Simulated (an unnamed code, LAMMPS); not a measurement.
## Amorphous polyethylene (as short chains C10H22) at 500 K (96 atoms): a reference run and its variants

Density of this cell: 0.727 g/cm³. The cell holds 96 atoms: 30 C and 66 H. Cell: a = 9.916 Å, b = 9.916 Å, c = 9.916 Å, α = 90.0°, β = 90.0°, γ = 90.0°. 3 polyethylene chains of 4 units with methyl end groups placed at random, at 0.727 g/cm³; overlaps pushed apart, then 20 ps at 800 K with MMFF94 bonds, angles, torsions, charges and radii (Halgren, J. Comput. Chem. 17, 490 (1996)) in harmonic and 12-6 forms. Snapshot after 30 ps at 500 K and fixed volume.

Geometry: as in the input.

Reference run: Kohn-Sham DFT, PBE+D4, PAW (set soft_2), plane waves (unnamed code), cutoff 420 eV, Γ point, fixed occupations.

| Property | Result |
| --- | --- |
| r.m.s. force component | 1.04 eV/Å |
| pressure | 2.665 GPa |
| gap (highest filled to lowest empty level) | 5.721 eV |
| SCF cycles | 8 |
| time | 7.6 s on 4 threads of Arm Neoverse V2, shared host |

In doubt: a hybrid run on one k-point (in some of the runs), which bears on gaps, levels and energies.

Q: Estimate how much each variant changes the results, and its time and memory.
- functional HSE06+D4
- k-mesh 2×2×2
- functional r2SCAN+D4 (500 eV)
- norm-conserving potentials (1116 eV)
- support functions high
- accuracy high
- cutoff 500 eV
- functional PBE0+D4
- repeat of the reference

Each row is set against the plane-wave reference (Kohn-Sham DFT, PBE+D4, PAW (set soft_2), plane waves; r.m.s. force component 1.04 eV/Å). Energies are set beside the reference only for runs with its functional, potentials and electron count. The program adds a Pulay correction for the finite basis to its stress, so pressure follows the cutoff otherwise than in a code without one. Times are for 4 threads of Arm Neoverse V2, shared host. The reference's time includes grids, which some other runs skip.

| run | Δ force, r.m.s. (meV/Å) | share of r.m.s. force (%) | Δ energy (meV/atom) | Δ pressure (GPa) | Δ gap (eV) | cycles | time | host memory (GiB) |
| --- | --- | --- | --- | --- | --- | --- | --- | --- |
| reference | - | - | - | - | - | 8 | 7.6 s | 0.91 |
| functional HSE06+D4 | 128 | 12.3 | - | -1.63 | 1.29 | 14 | 58 s | 1.7 |
| k-mesh 2×2×2 | 11.1 | 1.07 | 0.302 | 0.0048 | -0.0174 | 8 | 41 s | 3.9 |
| functional r2SCAN+D4 (500 eV) | 125 | 12.0 | - | -1.28 | 0.549 | 8 | 21 s | 2.3 |
| norm-conserving potentials (1116 eV) | 6.91 | 0.664 | - | -0.0373 | 0.0026 | 10 | 24 s | 2.8 |
| support functions high | 5.87 | 0.564 | -3.25 | -0.0362 | -2.0e-4 | 26 | 2.9 min | 2.7 |
| accuracy high | 0.022 | 0.0021 | 0 | -1.0e-4 | 0 | 10 | 8.1 s | 0.99 |
| cutoff 500 eV | 4.73 | 0.455 | -2.23 | -0.0215 | 0 | 8 | 8.2 s | 1.1 |
| functional PBE0+D4 | 130 | 12.5 | - | -1.67 | 2.05 | 14 | 56 s | 1.7 |
| repeat of the reference | 0.001 | 1.0e-4 | 0 | 0 | 0 | 8 | 6.8 s | 0.91 |

Among the changes of functional, dispersion, potentials or spin set against this reference that can be judged, functional r2SCAN+D4 (500 eV) moves the forces most, by 125 meV/Å r.m.s. (12 %). Left aside here: functional HSE06+D4 (128 meV/Å) and functional PBE0+D4 (130 meV/Å). Among numerical settings the force difference runs from 0.022 meV/Å (accuracy high) to 11 meV/Å (k-mesh 2×2×2). The tighter setting k-mesh 2×2×2 moves forces by 1.1 %, so the reference isn't converged in that respect. At 96 atoms the run with support functions high takes roughly 23 times the time of plane waves (whose run also made extra analyses, so the like-for-like ratio is larger), in 26 SCF cycles against 8. Differences between support functions and plane waves include what basis error the plane-wave run still has. The gap changes by +1.29 eV with HSE06 (besides, the parameters of the dispersion term change with the functional). 

[Hosts, paths, dates, database ids (printed as entryN), source tags and the programs' standing remarks are cut or masked in the printed files.]

[The MMFF94 radii named for the starting cell were scaled by 0.96; in molecules described by MMFF94, hydrogen bound to N, O or S took a small fixed 12-6 site in their place.]
